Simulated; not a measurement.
# Bilayer In2Se3: surface electronic structure

Aim: the bands that angle-resolved photoemission would see on bilayer In2Se3, and the vacuum level.

Main program and level: unnamed code; DFT, PBEsol, plane-wave PAW, default files, scalar-relativistic, in the first sound run; inputs show where later runs differ.

Most raw output is cut from this account.

## 1. The starting structure

It takes space group P-1 (No. 2, triclinic). The conventional cell has a = 3.975 Å, b = 3.976 Å, c = 9.864 Å, α = 89.81°, β = 89.90°, γ = 60.03°. Nearest to In lie 6 Se at 2.65 to 2.96 Å. Se has 3 In at 2.65 Å nearest. Nearest to Se lie 6 In at 2.96 Å. Farther neighbours and most contacts between anions are not listed.

Structure file:

```cif
data_structure
_symmetry_space_group_name_H-M 'P-1'
_symmetry_Int_Tables_number 2
_cell_length_a 3.9754
_cell_length_b 3.9757
_cell_length_c 9.8641
_cell_angle_alpha 89.810
_cell_angle_beta 89.905
_cell_angle_gamma 60.029
_cell_volume 135.05
loop_
_atom_site_label
_atom_site_type_symbol
_atom_site_symmetry_multiplicity
_atom_site_Wyckoff_symbol
_atom_site_fract_x
_atom_site_fract_y
_atom_site_fract_z
_atom_site_occupancy
In1 In 2 i 0.66685 0.66583 0.18963 1
Se1 Se 2 i 0.66656 0.66882 0.67635 1
Se2 Se 1 a 0.00000 0.00000 0.00000 1
```

## 2. The crystal that the slab is cut from

The crystal itself, as given and without relaxation, is the reference for what the surface changes.

Input file input.yaml:

```yaml
crystal:
  lattice:
    - [3.9754087609, 0.0, 0.0]
    - [1.986098734, 3.4440312671, 0.0]
    - [0.0164400351, 0.028333768, 9.864078364]
  atoms:
    - { symbol: In, position: [0.66684806, 0.66583123, 0.1896293] }
    - { symbol: In, position: [0.33315194, 0.33416877, 0.8103707] }
    - { symbol: Se, position: [0.6665612, 0.66881569, 0.67634528] }
    - { symbol: Se, position: [0.3334388, 0.33118431, 0.32365472] }
    - { symbol: Se, position: [0.0, 0.0, 0.0] }
kpoints:
  mp_grid: { grid: [8, 8, 4] }
scf:
  occupations: { method: fermi_dirac, width: 0.02 }
  n_extra_bands: 4
hamiltonian:
  xc: pbesol
  pseudopotentials: { kind: paw }
output:
  forces: true
  stress: true
```

Started as:

```bash
$ dft run input.yaml --threads 4 --pin off --max-ram 14336MiB --backend cpu --events-out ev --progress --plain --runs-dir out
```

Run time: 7.8 s. Hardware: 4 threads of Arm Neoverse V2, shared host; peak memory 0.79 GiB.

This step gave:

```yaml
free_energy: -27325.7915 eV
energy_at_zero_smearing: -27325.7914 eV
fermi_energy: 7.073 eV
gap_by_band_count: 0.1644 eV
symmetry_operations: 2
pressure: -1.004 GPa
```

The largest force, 0.12 eV/Å, shows that the atoms would still move at this level, mesh and basis.

## 3. Relaxing the atoms

System of this step: In2Se3. The cell holds 10 atoms: 6 Se and 4 In. Cell: a = 3.975 Å, b = 3.976 Å, c = 31.249 Å, α = 90.0°, β = 90.0°, γ = 60.0°. It derives from In2Se3. How the cell was made: sheets cut from a layered crystal; 2 sheets. Regions: L1, 1 atom (1 Se); L2, 1 atom (1 In); L3, 1 atom (1 Se); rest, 7 atoms (3 In and 4 Se). Vacuum lies along c.

The cut or typed positions aren't at rest, and spectra shift with geometry, so the relaxation comes first. A dispersion term is on, which sets the spacing of the sheets.

Input file input.yaml:

```yaml
crystal:
  lattice:
    - [3.975408761, 0.0, 0.0]
    - [1.986098734, 3.444031267, 0.0]
    - [0.0, 0.0, 31.2491894059]
  atoms:
    - { symbol: Se, position: [0.333497578, 0.35030083, 0.759993774] }
    - { symbol: In, position: [0.666903448, 0.683845134, 0.717687485] }
    - { symbol: Se, position: [5.0591e-05, 0.016453839, 0.657829348] }
    - { symbol: In, position: [0.333197735, 0.349062544, 0.59797121] }
    - { symbol: Se, position: [0.666603604, 0.682606848, 0.555664921] }
    - { symbol: Se, position: [0.333472283, 0.342073911, 0.444335079] }
    - { symbol: In, position: [0.666878152, 0.675618215, 0.40202879] }
    - { symbol: Se, position: [2.5296e-05, 0.00822692, 0.342170652] }
    - { symbol: In, position: [0.333172439, 0.340835625, 0.282312515] }
    - { symbol: Se, position: [0.666578309, 0.674379928, 0.240006226] }
kpoints:
  mp_grid: { grid: [6, 6, 1] }
scf:
  occupations: { method: fermi_dirac, width: 0.02 }
  n_extra_bands: 10
hamiltonian:
  xc: pbesol
  pseudopotentials: { kind: paw }
  dispersion: d3bj
output:
  forces: true
  write_potential: true
  volumetric_format: []
relax:
  f_tol: 0.03
  max_steps: 45
```

Wall time 57 s (4 threads); peak memory 1.4 GiB; 3.8 min of CPU time.

The steps of the relaxation:

| step | energy less that of the first step (eV) | largest force component (eV/Å) |
| --- | --- | --- |
| 1 | 0.0000 | 0.1880 |
| 2 | -0.0260 | 0.2335 |
| 3 | -0.0997 | 0.0669 |
| 4 | -0.1345 | 0.0781 |
| 5 | -0.1380 | 0.0649 |
| 6 | -0.1385 | 0.0218 |
| 7 | -0.1385 | 0.0217 |

The run keeps the 2 symmetry operations that it works with, so distortions that break them were not tested.

The atoms that moved most (Å):

| atom | dx | dy | dz | length |
| --- | --- | --- | --- | --- |
| Se10 | 0.005 | 0.010 | 0.545 | 0.545 |
| Se1 | -0.005 | -0.010 | -0.545 | 0.545 |
| In2 | -0.006 | -0.011 | -0.539 | 0.539 |
| In9 | 0.006 | 0.011 | 0.539 | 0.539 |
| Se3 | -0.005 | -0.011 | -0.486 | 0.486 |
| Se8 | 0.005 | 0.011 | 0.486 | 0.486 |
| In4 | -0.003 | -0.007 | -0.410 | 0.410 |
| In7 | 0.003 | 0.007 | 0.410 | 0.410 |

This step gave:

```yaml
free_energy: -54654.4089 eV
energy_at_zero_smearing: -54654.4055 eV
smearing_term_ts: 0.006869 eV
fermi_energy: 2.321 eV
```

Moves this large partly reflect the lattice, which isn't this functional's own: the parent crystal stands at -1.0 GPa.

## 4. Bands by layer

The main run: bands along the zone's path, each state's share in the top and middle regions, the DOS and the planar potential.

Input file input.yaml:

```yaml
crystal:
  lattice:
    - [3.975408761, 0.0, 0.0]
    - [1.986098734, 3.444031267, 0.0]
    - [0.0, 0.0, 31.2491894059]
  atoms:
    - { symbol: Se, position: [0.3335967901, 0.3473537244, 0.7425502556] }
    - { symbol: In, position: [0.6669666008, 0.6806780454, 0.7004418978] }
    - { symbol: Se, position: [0.0002137044, 0.0133933258, 0.6422927437] }
    - { symbol: In, position: [0.3335419419, 0.3468984969, 0.5848524015] }
    - { symbol: Se, position: [0.6669326458, 0.680322385, 0.5427359021] }
    - { symbol: Se, position: [0.3331432412, 0.3443583738, 0.4572640979] }
    - { symbol: In, position: [0.6665339451, 0.6777822619, 0.4151475985] }
    - { symbol: Se, position: [-0.0001378174, 0.011287433, 0.3577072563] }
    - { symbol: In, position: [0.3331092862, 0.3440027134, 0.2995581022] }
    - { symbol: Se, position: [0.6664790969, 0.6773270344, 0.2574497444] }
kpoints:
  mp_grid: { grid: [12, 12, 1] }
scf:
  occupations: { method: fermi_dirac, width: 0.02 }
  n_extra_bands: 14
hamiltonian:
  xc: pbesol
  pseudopotentials: { kind: paw }
output:
  forces: true
  write_potential: true
  volumetric_format: []
  dos:
    projected: true
    de: 0.05
    e_range: [-30, 12]
    method: { smearing: { sigma: 0.12, scheme: gaussian } }
  eigenstates:
    kpoints:
      - [-0.33333333, 0.33333333, 0.0]
      - [-0.36666667, 0.31666667, 0.0]
      - [-0.4, 0.3, 0.0]
      - [-0.43333333, 0.28333333, 0.0]
      - [-0.46666667, 0.26666667, 0.0]
      - [0.5, 0.25, 0.0]
      # [... 40 more points ...]
      - [-0.36666667, 0.26666667, 0.0]
      - [-0.35, 0.3, 0.0]
    e_range: [-8.0, 6.0]
    unfold:
      supercell_matrix: [[1, 0, 0], [0, 1, 0], [0, 0, 1]]
      layers:
        axis: 3
        edges: [0.129447, 0.328633, 0.428816, 0.571184, 0.671366, 0.870553]
```

The job ended after 70 s (4 threads; peak memory 2.4 GiB; 4.6 min of CPU time).

Numbers from this step:

* free energy: -54651.5069 eV
* energy at zero smearing: -54651.5055 eV
* smearing term TS: 0.002737 eV
* Fermi energy: 2.364 eV
* zero of energy: Fermi level
* share of occupied states in no projected shell: 0.003 of the occupied states in the window
* DOS at the Fermi level: 2.615 states/eV/cell

A(k,E), total over k along the path and E. Zero: Fermi level.

Ten even steps from '0' (0.0 eV⁻¹) to '9' (10.7 eV⁻¹), each cell a mean:
```
111245443222222442011122332211
111000233323332211000000012111
000000002210001221222211210000
000000000132123100111111111000
222222234323332222112211211222
332222221211111221000000000023
000100000011111001200000001110
000000000000110000021000011000
000000011000000000001222210000
001122112468996443333344322100
443322357789999754332222232234
322224553551114654344433334433
012454325200000233333344433210
234311241000000012222333443222
531234300011111001210000002445
344321001211111220022100001233
000000121000000002211222222100
000124321111001112212222221100
444421000111111110122110112344
000000000000000000000122221100
000000000000000000000000000000
000000000000000000000000000000
```
Columns: k along the path (Å⁻¹) from 0 to 2.49; rows upwards: E (eV) from -7.7 to 5.21.

A(k,E), top over k along the path and E. Zero: Fermi level.

Ten even steps from '0' (0.01 eV⁻¹) to '9' (2.71 eV⁻¹), each cell a mean:
```
111234333221212331001111222111
000000222222222211000000012110
000000001100000111111111210000
000000000011011000011111000000
111111123212321221111111111111
221111110111111121000000000012
000000000001110001100000000100
000000000000100000011000011000
000000000000000000001111100000
001111111358985322222222211100
332222246565357654322222221233
322223432420002443334433223333
012343223100000122222233332100
223211230000000001112222232122
321122100011111000100000001333
223210001110001110011000000122
000000110000000001111111111000
000123211100000111112222221000
333310000011111100011100011233
000000000000000000000011111000
000000000000000000000000000000
000000000000000000000000000000
```
Columns: k along the path (Å⁻¹) from 0 to 2.49; rows upwards: E (eV) from -7.7 to 5.21.

A(k,E), middle over k along the path and E. Zero: Fermi level.

Values in eV⁻¹, 12 rows by 16 columns, each cell a mean:
```
0.34 0.42 0.76 0.93 0.94 0.65 0.60 0.60 0.78 0.36 0.21 0.28 0.33 0.64 0.69 0.35
0.05 0.04 0.05 0.10 0.37 0.57 0.22 0.43 0.55 0.47 0.48 0.47 0.47 0.37 0.08 0.05
0.45 0.42 0.40 0.51 0.66 0.63 0.90 0.73 0.61 0.45 0.46 0.50 0.50 0.44 0.38 0.45
0.20 0.24 0.27 0.18 0.08 0.28 0.36 0.35 0.18 0.29 0.16 0.06 0.06 0.10 0.26 0.20
0.04 0.06 0.18 0.34 0.39 0.34 0.36 0.32 0.40 0.36 0.39 0.43 0.40 0.33 0.09 0.04
0.81 0.89 0.79 0.86 1.40 2.21 3.08 2.70 1.67 1.30 1.03 0.90 0.93 0.87 0.70 0.79
0.68 0.71 1.13 1.30 1.23 1.04 0.26 0.61 1.33 1.05 1.17 1.20 1.13 1.05 1.03 0.71
0.93 0.89 0.71 0.89 0.63 0.16 0.24 0.21 0.28 0.83 0.62 0.69 0.75 0.88 1.00 0.93
0.85 0.81 0.67 0.26 0.34 0.34 0.27 0.29 0.37 0.31 0.50 0.34 0.22 0.27 0.50 0.85
0.20 0.34 0.54 0.56 0.30 0.21 0.16 0.18 0.25 0.42 0.50 0.58 0.68 0.62 0.45 0.22
0.61 0.45 0.19 0.05 0.04 0.08 0.11 0.10 0.05 0.05 0.20 0.34 0.36 0.37 0.43 0.60
0.02 0.02 0.01 0.01 0.01 0.01 0.01 0.01 0.01 0.01 0.01 0.02 0.03 0.03 0.02 0.02
```
Columns: k along the path (Å⁻¹) from 0 to 2.49; rows upwards: E (eV) from -7.7 to 5.21.

Peaks of A(k,E) at the labelled points: for each region the eleven nearest the zero at most, each over 6 % of that point's highest, and the highest may be left out; weight and spread sum the levels within three half widths or 0.3 eV, so near peaks share levels. Peaks of the spectral function, the first 40 of 99 rows:

| point | weight on | E (eV) | A (1/eV) | weight near the peak | rms spread of levels (eV) |
| --- | --- | --- | --- | --- | --- |
| K | total | -4.12 | 4.612 | 2 | 0.076 |
| K | total | -4.02 | 4.762 | 2 | 0.076 |
| K | total | -3.58 | 7.441 | 2 | 0.001 |
| K | total | -3.26 | 7.981 | 3 | 0.087 |
| K | total | -2.76 | 3.891 | 1 | 0 |
| K | total | -1.6 | 6.92 | 2 | 0.002 |
| K | total | -1.14 | 9.472 | 3 | 0.027 |
| K | total | -0.76 | 3.988 | 1 | 0 |
| K | total | 1.96 | 6.723 | 2 | 0.002 |
| K | total | 2.38 | 6.726 | 2 | 0.002 |
| K | total | 4.38 | 3.283 | 1 | 0 |
| K | top | -4 | 0.952 | 0.381 | 0.075 |
| K | top | -3.58 | 0.916 | 0.224 | 0.001 |
| K | top | -3.26 | 1.347 | 0.59 | 0.092 |
| K | top | -3.1 | 1.226 | 0.59 | 0.092 |
| K | top | -2.76 | 0.909 | 0.241 | 0 |
| K | top | -1.6 | 1.602 | 0.467 | 0.002 |
| K | top | -1.14 | 2.034 | 0.642 | 0.026 |
| K | top | -0.76 | 0.679 | 0.16 | 0 |
| K | top | 1.96 | 1.395 | 0.421 | 0.002 |
| K | top | 2.38 | 1.008 | 0.293 | 0.002 |
| K | top | 4.38 | 0.587 | 0.177 | 0 |
| K | middle | -4.14 | 1.293 | 0.492 | 0.072 |
| K | middle | -3.58 | 1.879 | 0.521 | 0.001 |
| K | middle | -3.26 | 1.454 | 0.663 | 0.091 |
| K | middle | -3.1 | 1.587 | 0.663 | 0.091 |
| K | middle | -2.76 | 1.365 | 0.372 | 0 |
| K | middle | -1.6 | 2.075 | 0.606 | 0.002 |
| K | middle | -1.14 | 2.505 | 0.776 | 0.024 |
| K | middle | -0.76 | 1.082 | 0.275 | 0 |
| K | middle | 1.96 | 0.973 | 0.28 | 0.002 |
| K | middle | 2.38 | 1.491 | 0.452 | 0.002 |
| K | middle | 4.38 | 0.948 | 0.293 | 0 |
| Γ | total | -3.66 | 3.361 | 1 | 0 |
| Γ | total | -3.12 | 3.364 | 1 | 0 |
| Γ | total | -0.92 | 14.54 | 7 | 0.144 |
| Γ | total | -0.72 | 11.33 | 10 | 0.209 |
| Γ | total | -0.44 | 19.23 | 9 | 0.132 |
| Γ | total | 0.94 | 3.489 | 1 | 0 |
| Γ | total | 1.68 | 3.471 | 1 | 0 |

The DOS has structure finer than the step of the table below, so its rows give means over 1 eV, whole bins alone (the curve runs from -16.4 to 5.33 eV). Peaks (eV: height): total -14.1: 113; Se 4p -5.4: 4.27, -1.5: 8.36, -0.7: 10.1, 2.7: 3.36; Se 4s -14.5: 2.61, -11.4: 8.40; In 5p -12.3: 1.25, -4.1: 1.31, -2.5: 1.67, 5.0: 4.97; In 5s -5.4: 3.50, 1.5: 1.30, 2.0: 1.37, 2.7: 3.04.

DOS against E, zero at the Fermi level; means over each step; values in states/eV/cell:

| E (eV) | total | Se 4p | Se 4s | In 5p | In 5s | In 4d |
| --- | --- | --- | --- | --- | --- | --- |
| -15 | 1.89 | 0.0119 | 0.239 | 0.0198 | 0.00463 | 1.62 |
| -14 | 38.1 | 0.188 | 0.727 | 0.119 | 0.0346 | 37.1 |
| -13 | 2.40 | 0.0404 | 1.59 | 0.415 | 0.277 | 0.0819 |
| -12 | 6.71 | 0.0666 | 4.76 | 1.07 | 0.203 | 0.603 |
| -11 | 2.84 | 0.0106 | 2.16 | 0.227 | 0.0456 | 0.390 |
| -10 | 0 | 0 | 0 | 0 | 0 | 0 |
| -9 | 0 | 0 | 0 | 0 | 0 | 0 |
| -8 | 0 | 0 | 0 | 0 | 0 | 0 |
| -7 | 7.0e-4 | 3.7e-4 | 0 | 9.6e-6 | 3.0e-4 | 0 |
| -6 | 2.91 | 1.46 | 0.0981 | 0.0725 | 1.27 | 0.0118 |
| -5 | 4.31 | 2.06 | 0.364 | 0.206 | 1.64 | 0.0170 |
| -4 | 3.77 | 2.29 | 0.192 | 0.933 | 0.317 | 0.0117 |
| -3 | 5.16 | 3.68 | 0.112 | 1.16 | 0.145 | 0.0226 |
| -2 | 8.01 | 6.20 | 0.174 | 1.34 | 0.193 | 0.0420 |
| -1 | 9.01 | 8.00 | 0.0857 | 0.713 | 0.0713 | 0.0707 |
| 0 | 3.23 | 2.82 | 0.0311 | 0.153 | 0.159 | 0.0267 |
| 1 | 1.68 | 0.682 | 0.0359 | 0.288 | 0.618 | 0.00353 |
| 2 | 2.57 | 1.11 | 0.0680 | 0.340 | 0.958 | 0.00515 |
| 3 | 3.66 | 1.53 | 0.142 | 0.411 | 1.38 | 0.00503 |
| 4 | 2.92 | 0.399 | 0.376 | 1.78 | 0.0913 | 0.00298 |

Simulated valence spectra by photon energy, shown to 13 eV, since a deeper line would dwarf them at some energies; the 100 % can be that line's tail at the edge; this run's widths, added to any smearing of the DOS itself: Gaussian 0.3 eV, Lorentzian 0.2 eV plus 0.03 an eV of depth. Table of intensity by binding energy, zero at the Fermi level; values in % of the maximum within 13 eV:

| binding energy (eV) | 21.2 eV | 40.8 eV | 1486.7 eV | 8047.8 eV |
| --- | --- | --- | --- | --- |
| -1.0 | 2.35 | 0.992 | 1.80 | 1.26 |
| -0.5 | 4.94 | 1.48 | 3.23 | 2.33 |
| 0.0 | 29.7 | 5.65 | 16.6 | 12.3 |
| 0.5 | 84.9 | 16.2 | 45.1 | 32.3 |
| 1.0 | 92.0 | 17.8 | 48.9 | 36.3 |
| 1.5 | 90.9 | 17.6 | 49.6 | 38.8 |
| 2.0 | 72.9 | 14.0 | 41.2 | 33.8 |
| 2.5 | 65.8 | 12.6 | 37.8 | 31.6 |
| 3.0 | 47.6 | 9.38 | 28.2 | 24.0 |
| 3.5 | 31.8 | 6.79 | 20.4 | 19.0 |
| 4.0 | 30.2 | 6.71 | 20.8 | 21.0 |
| 4.5 | 22.3 | 5.67 | 17.8 | 20.6 |
| 5.0 | 23.6 | 6.73 | 22.8 | 31.4 |
| 5.5 | 31.1 | 8.45 | 29.6 | 41.5 |
| 6.0 | 18.1 | 5.75 | 17.6 | 23.5 |
| 6.5 | 5.37 | 3.39 | 6.67 | 7.39 |
| 7.0 | 1.95 | 3.04 | 4.08 | 3.42 |
| 7.5 | 1.15 | 3.31 | 3.83 | 2.75 |
| 8.0 | 0.797 | 3.79 | 4.11 | 2.73 |
| 8.5 | 0.599 | 4.47 | 4.71 | 3.04 |
| 9.0 | 0.473 | 5.42 | 5.67 | 3.71 |
| 9.5 | 0.386 | 6.78 | 7.20 | 4.96 |
| 10.0 | 0.323 | 8.90 | 9.84 | 7.46 |
| 10.5 | - | 12.8 | 15.6 | 13.9 |
| 11.0 | - | 24.3 | 36.3 | 41.7 |
| 11.5 | - | 45.1 | 76.5 | 97.4 |
| 12.0 | - | 47.9 | 75.6 | 90.5 |
| 12.5 | - | 60.0 | 76.7 | 73.7 |

Maxima picked by a test of local sharpness, so broad peaks and shoulders can be missing; peaks within 0.45 eV of a curve's cut are left out. Valence peaks, by row:

| photon energy (eV) | binding energy (eV) | height (% of the maximum within 13 eV) | main shell | its share (%) |
| --- | --- | --- | --- | --- |
| 21.2 | 5.35 | 32.69 | Se 4p | 98.15 |
| 21.2 | 1.45 | 91.45 | Se 4p | 97.31 |
| 21.2 | 0.75 | 100 | Se 4p | 98.92 |
| 40.8 | 14.1 | 992 | In 4d | 99.88 |
| 40.8 | 5.35 | 8.825 | Se 4p | 54.78 |
| 40.8 | 1.45 | 17.7 | Se 4p | 80.47 |
| 40.8 | 0.75 | 19.29 | Se 4p | 81.2 |
| 1487 | 14.1 | 829.2 | In 4d | 98.9 |
| 1487 | 11.65 | 78.86 | Se 4s | 52.79 |
| 1487 | 5.35 | 31.24 | Se 4p | 50.58 |
| 1487 | 4.1 | 20.98 | Se 4p | 66.7 |
| 1487 | 1.45 | 49.72 | Se 4p | 86.9 |
| 1487 | 0.75 | 52.79 | Se 4p | 91.2 |
| 8048 | 14.1 | 252.8 | In 4d | 93.12 |
| 8048 | 11.6 | 100 | Se 4s | 86.15 |
| 8048 | 5.35 | 43.94 | In 5s | 54.5 |
| 8048 | 4.2 | 21.58 | Se 4p | 44.43 |
| 8048 | 1.5 | 38.93 | Se 4p | 77.6 |
| 8048 | 0.75 | 38.13 | Se 4p | 88.68 |

From the Fermi level. Planar mean, electrostatic potential against z:

| z (Å) | planar mean, electrostatic potential (eV) |
| --- | --- |
| 0 | 5.92 |
| 1 | 5.92 |
| 2 | 5.92 |
| 3 | 5.92 |
| 4 | 5.92 |
| 5 | 5.92 |
| 6 | 5.83 |
| 7 | 4.09 |
| 8 | -1.99 |
| 9 | -6.55 |
| 10 | -2.92 |
| 11 | -1.88 |
| 12 | -1.28 |
| 13 | -6.84 |
| 14 | -3.35 |
| 15 | 1.17 |
| 16 | 3.33 |
| 17 | -2.30 |
| 18 | -6.68 |
| 19 | -2.27 |
| 20 | -1.89 |
| 21 | -1.21 |
| 22 | -6.85 |
| 23 | -2.88 |
| 24 | 2.06 |
| 25 | 5.73 |
| 26 | 5.91 |
| 27 | 5.92 |
| 28 | 5.92 |
| 29 | 5.92 |
| 30 | 5.92 |
| 31 | 5.92 |

Shapes are the site's partial DOS without matrix elements, which overweights lines from ligand s bands. Table of intensity by emission energy less the core level's binding energy, zero at the Fermi level; read off at these points; values in % of the unpolarised maximum:

| emission energy less the core level's binding energy (eV) | Se K-beta valence | Se K-beta valence, E along x | Se K-beta valence, E along y | Se K-beta valence, E along z | Se L3-N1 |
| --- | --- | --- | --- | --- | --- |
| -16.00 | 1.85 | 1.83 | 1.83 | 1.89 | 6.76 |
| -15.50 | 2.17 | 2.14 | 2.14 | 2.21 | 10.1 |
| -15.00 | 2.56 | 2.53 | 2.53 | 2.62 | 16.5 |
| -14.50 | 2.97 | 2.95 | 2.95 | 3.02 | 25.1 |
| -14.00 | 3.25 | 3.24 | 3.24 | 3.26 | 29.8 |
| -13.50 | 3.36 | 3.35 | 3.35 | 3.37 | 38.4 |
| -13.00 | 3.44 | 3.42 | 3.42 | 3.47 | 56.3 |
| -12.50 | 3.57 | 3.55 | 3.55 | 3.61 | 79.5 |
| -12.00 | 3.74 | 3.73 | 3.73 | 3.76 | 97.3 |
| -11.50 | 3.93 | 3.94 | 3.94 | 3.91 | 94.6 |
| -11.00 | 4.18 | 4.22 | 4.22 | 4.11 | 62.0 |
| -10.50 | 4.56 | 4.62 | 4.62 | 4.43 | 32.6 |
| -10.00 | 5.11 | 5.20 | 5.20 | 4.91 | 18.4 |
| -9.50 | 5.87 | 6.01 | 6.01 | 5.59 | 11.8 |
| -9.00 | 6.92 | 7.11 | 7.11 | 6.51 | 8.23 |
| -8.50 | 8.36 | 8.64 | 8.64 | 7.78 | 6.18 |
| -8.00 | 10.4 | 10.8 | 10.8 | 9.54 | 4.95 |
| -7.50 | 13.4 | 14.0 | 14.0 | 12.1 | 4.26 |
| -7.00 | 17.8 | 18.7 | 18.7 | 15.8 | 4.05 |
| -6.50 | 24.0 | 25.3 | 25.3 | 21.2 | 4.55 |
| -6.00 | 31.5 | 33.0 | 33.0 | 28.2 | 6.26 |
| -5.50 | 38.5 | 39.9 | 39.9 | 35.6 | 8.85 |
| -5.00 | 44.0 | 45.2 | 45.2 | 41.5 | 9.41 |
| -4.50 | 49.4 | 50.7 | 50.7 | 46.9 | 8.20 |
| -4.00 | 56.3 | 57.8 | 57.8 | 53.4 | 7.01 |
| -3.50 | 65.2 | 66.9 | 66.9 | 61.7 | 5.88 |
| -3.00 | 75.9 | 77.5 | 77.5 | 72.6 | 5.35 |
| -2.50 | 86.8 | 87.4 | 87.4 | 85.5 | 5.44 |
| -2.00 | 95.6 | 94.2 | 94.2 | 98.2 | 5.41 |
| -1.58 | 99.6 | 96.2 | 96.2 | 106 | 4.91 |
| -1.50 | 99.9 | 96.1 | 96.1 | 107 | 4.76 |
| -1.18 | 99.0 | 93.7 | 93.7 | 109 | 4.02 |
| -1.00 | 96.8 | 90.8 | 90.8 | 108 | 3.58 |
| -0.50 | 84.2 | 77.2 | 77.1 | 97.4 | 2.54 |
| 0.00 | 64.6 | 58.0 | 58.0 | 76.7 | 1.78 |
| 0.50 | 45.4 | 40.5 | 40.5 | 54.3 | 1.19 |
| 1.00 | 31.5 | 28.3 | 28.3 | 37.3 | 0.886 |

Shapes are the site's partial DOS without matrix elements, which overweights lines from ligand s bands. Emission peaks, by row:

| line | energy (eV) | height (%) |
| --- | --- | --- |
| Se K-beta valence | -1.45 | 100 |
| Se K-beta valence, E along x | -1.6 | 96.21 |
| Se K-beta valence, E along y | -1.6 | 96.22 |
| Se K-beta valence, E along z | -1.2 | 108.9 |
| Se L3-N1 | -11.8 | 100 |
| Se L3-N1 | -5.15 | 9.584 |

Recipe: projected DOS times atomic cross section and asymmetry factor (unpolarised light, 60° from the beam), occupied states only, Fermi edge at 300 K, a Lorentzian width of 0.2 eV growing by 0.03 eV per eV of binding energy, and a resolution of 0.3 eV. Each atom is damped by exp[−depth/(λ cos θ)], θ = 0° from the normal, λ from the universal curve. Curves are cut 10 eV under the photon energy, above any shell that the free atom's threshold puts out of reach, or at the lower edge of the window: 10.5 eV at 21.2 eV, 16.4 eV at 40.8 eV, 16.4 eV at 1486.7 eV and 16.4 eV at 8047.8 eV. Matrix elements of the solid and inelastic losses aren't modelled, nor non-dipole terms, which matter above 3 keV.

Share of each shell in the spectrum's area (%), by photon energy:

| shell | 21.2 eV | 40.8 eV | 1486.7 eV | 8047.8 eV |
| --- | --- | --- | --- | --- |
| Se 4s | 0.0 | 0.8 | 7.5 | 30.2 |
| Se 4p | 97.0 | 3.7 | 11.9 | 16.3 |
| In 5s | 0.0 | 0.2 | 1.4 | 7.0 |
| In 5p | 2.9 | 0.3 | 1.0 | 2.6 |
| In 4d | 0.0 | 95.0 | 78.2 | 43.8 |

[end of part 1 of 2]

[Logs are printed without paths, hosts, clocks, repeated set-up lines and the standing remarks that a program may print on its own settings, such as how far it seeks lower states.]

[Hosts, paths, dates, database ids (printed as entryN), source tags and the programs' standing remarks are cut or masked in the printed files.]

[Maps of the electrostatic potential energy from the program leave out the sawtooth potential of an applied field or a dipole correction, so their vacuum need not be flat; work functions include it.]
